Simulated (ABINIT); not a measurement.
A series of runs on Al2O3 (R-3).

```
Al O
1.0
     2.39880    1.38495    4.46271
    -2.39880    1.38495    4.46271
     0.00000   -2.76990    4.46271
Al O
4 6
Direct
  0.00000 0.00000 0.00000
  0.50000 0.50000 0.50000
  0.69309 0.69309 0.69309
  0.30691 0.30691 0.30691
  0.39559 0.10852 0.71893
  0.89148 0.28107 0.60441
  0.28107 0.60441 0.89148
  0.71893 0.39559 0.10852
  0.10852 0.71893 0.39559
  0.60441 0.89148 0.28107
```

The cell is the Materials Project's (PBE, PBE+U or r2SCAN) relaxed one; the ions were relaxed with ABINIT. This is not the form that Al2O3 usually takes at ambient conditions.

Gaps on the mesh. One mesh (2×2×2), Godby-Needs plasmon pole, 142 bands in every cell; biaxial strain per length. The ions were relaxed in each strained cell. Program: ABINIT 10.8.3.

```tsv
run	strain (%)	LDA gap (eV)	G0W0 gap (eV)
-3 %	-3	6.591	9.061
-2 %	-2	6.424	8.874
+0 %	0	6.052	8.432
+1 %	1	5.795	8.121
+2 %	2	5.499	7.774
+3 %	3	5.210	7.424
```

**Question.** Fit the last column against the strain by a parabola and predict the withheld run, -1 % (strain = -1). How good is the prediction?

A parabola y = a + b x + c x² by least squares on 6 rows; the slopes between neighbouring rows, -0.1870, -0.2210, -0.3110, -0.3470 and -0.3500 eV per %, show how far the series bends.

G0W0: 8.416 −0.2736 x −0.0200 x² eV, with an r.m.s. residual of 0.010 eV. It predicts 8.670 eV; the run gave 8.658 eV, a miss of −0.012 eV, 1 % of the range of the series. The prediction is good.

At zero strain the slopes are −230 (LDA) and −274 (G0W0) meV per %.

Limits: not at the basis limit; coarse k mesh.

Wall times in the study that this comes from, which may hold more runs than are used here (ABINIT, LDA, Al2O3, 10 atoms, cutoff 36 Ha), on shared hosts:

| run | k-mesh | bands | screening cutoff | frequencies | hardware | runs | wall time |
| --- | --- | --- | --- | --- | --- | --- | --- |
| SCF | 6×6×6 | – | – | – | 8 MPI ranks of Arm Neoverse V2 | 7 | 49 to 53 s each |
| states at fixed density | 2×2×2 | 156 | – | – | 4 MPI ranks × 2 threads of Arm Neoverse V2 | 7 | 27 to 29 s each |
| screening | 2×2×2 | 142 | 4.2 Ha | plasmon pole | 8 MPI ranks of Arm Neoverse V2 | 3 | 18 to 19 s each |
| G0W0 self-energy | 2×2×2 | 142 | 4.2 Ha | plasmon pole | 8 MPI ranks of Arm Neoverse V2 | 3 | 7.6 to 7.9 s each |
| screening | 2×2×2 | 142 | 4.3 Ha | plasmon pole | 8 MPI ranks of Arm Neoverse V2 | 2 | 21 s each |
| G0W0 self-energy | 2×2×2 | 142 | 4.3 Ha | plasmon pole | 8 MPI ranks of Arm Neoverse V2 | 2 | 7.8 to 8.1 s each |
| screening | 2×2×2 | 142 | 4.1 Ha | plasmon pole | 8 MPI ranks of Arm Neoverse V2 | 2 | 20 s each |
| G0W0 self-energy | 2×2×2 | 142 | 4.1 Ha | plasmon pole | 8 MPI ranks of Arm Neoverse V2 | 2 | 8 to 8.2 s each |

Each time is that of one step. Some steps read the files of earlier runs, which need not all be listed here.

[Paths, hosts, dates, memory and timing lines, banners, echoed tables and standing remarks are left out of the program output.]

[Logs are printed without paths, hosts, clocks, repeated set-up lines and the standing remarks that a program may print on its own settings, such as how far it seeks lower states.]

[Runs of the session that timed out or met a known fault of the program may be left out.]

[Hosts, paths, dates, database ids (printed as entryN), source tags and the programs' standing remarks are cut or masked in the printed files.]

[G0W0 gaps are taken among the corrected bands and points alone; a level outside them can change the order at an edge.]

[Where the unnamed code stands beside ABINIT at settings called matched, ABINIT's density can come from a denser mesh and the files from another edition; pairs whose starting gaps differed by over 0.03 eV were left out, so agreement reads better than it is.]
